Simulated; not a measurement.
## Liquid (Cs,Li)F at 1000 K (112 atoms): a reference run and its variants

Density of this cell: 2.95 g/cm³. The cell holds 112 atoms: 22 Cs, 34 Li and 56 F. Cell: a = 13.346 Å, b = 13.346 Å, c = 13.346 Å, α = 90.0°, β = 90.0°, γ = 90.0°. 112 atoms (22 Cs, 34 Li, 56 F) placed at random at 2.94 g/cm³, melted at 1600 K for 10 ps at fixed volume with the Lennard-Jones and Coulomb ion parameters for SPC/E (Joung and Cheatham, J. Phys. Chem. B 112, 9020 (2008)), full charges. Snapshot at the end of a hold of 15 ps at 1000 K and zero pressure.

Geometry: as in the input.

Reference run: Kohn-Sham DFT, PBE, PAW (set soft_2), plane waves, cutoff 420 eV, Γ point, fermi-dirac smearing of 0.05 eV.

| Item | Value |
| --- | --- |
| r.m.s. force component | 0.44 eV/Å |
| pressure | -2.147 GPa |
| gap (highest filled to lowest empty level) | 4.54 eV |
| SCF cycles | 9 |
| time | 52 s on 4 threads of Arm Neoverse V1, shared host |

**Question.** The same geometry is run again with each of these changes. How far do the results move, and how long does each run take?
- support functions low
- accuracy high
- support functions medium
- functional PBEsol

Each row is set against the plane-wave reference (Kohn-Sham DFT, PBE, PAW (set soft_2), plane waves; r.m.s. force component 0.440 eV/Å). Energies are set beside the reference only for runs with its functional, potentials and electron count. Times are for 4 threads of Arm Neoverse V1, shared host. The reference's time includes grids, which some other runs skip.

| run | Δ force, r.m.s. (meV/Å) | share of r.m.s. force (%) | Δ energy (meV/atom) | Δ pressure (GPa) | Δ gap (eV) | cycles | time | host memory (GiB) |
| --- | --- | --- | --- | --- | --- | --- | --- | --- |
| reference | - | - | - | - | - | 9 | 52 s | 3.1 |
| support functions low | 0.543 | 0.123 | -3.84 | 0.001 | -0.002 | 15 | 5.9 min | 7.4 |
| accuracy high | 0.005 | 0.0011 | 0 | 0 | 1.0e-4 | 11 | 57 s | 3.4 |
| support functions medium | 0.482 | 0.110 | -3.84 | 7.0e-4 | -4.0e-4 | 18 | 7.1 min | 7.5 |
| functional PBEsol | 48.7 | 11.1 | - | -1.20 | -0.0112 | 10 | 51 s | 3.1 |

The change to functional PBEsol moves the forces by 49 meV/Å r.m.s. (11 %). Among numerical settings the force difference runs from 0.005 meV/Å (accuracy high) to 0.54 meV/Å (support functions low). At 112 atoms the fastest of the runs at a preset level, support functions low, takes roughly 6.8 times the time of plane waves (whose run also made extra analyses, so the like-for-like ratio is larger), in 15 SCF cycles against 9. Differences between support functions and plane waves include what basis error the plane-wave run still has. 

[Hosts, paths, dates, database ids (printed as entryN), source tags and the programs' standing remarks are cut or masked in the printed files.]
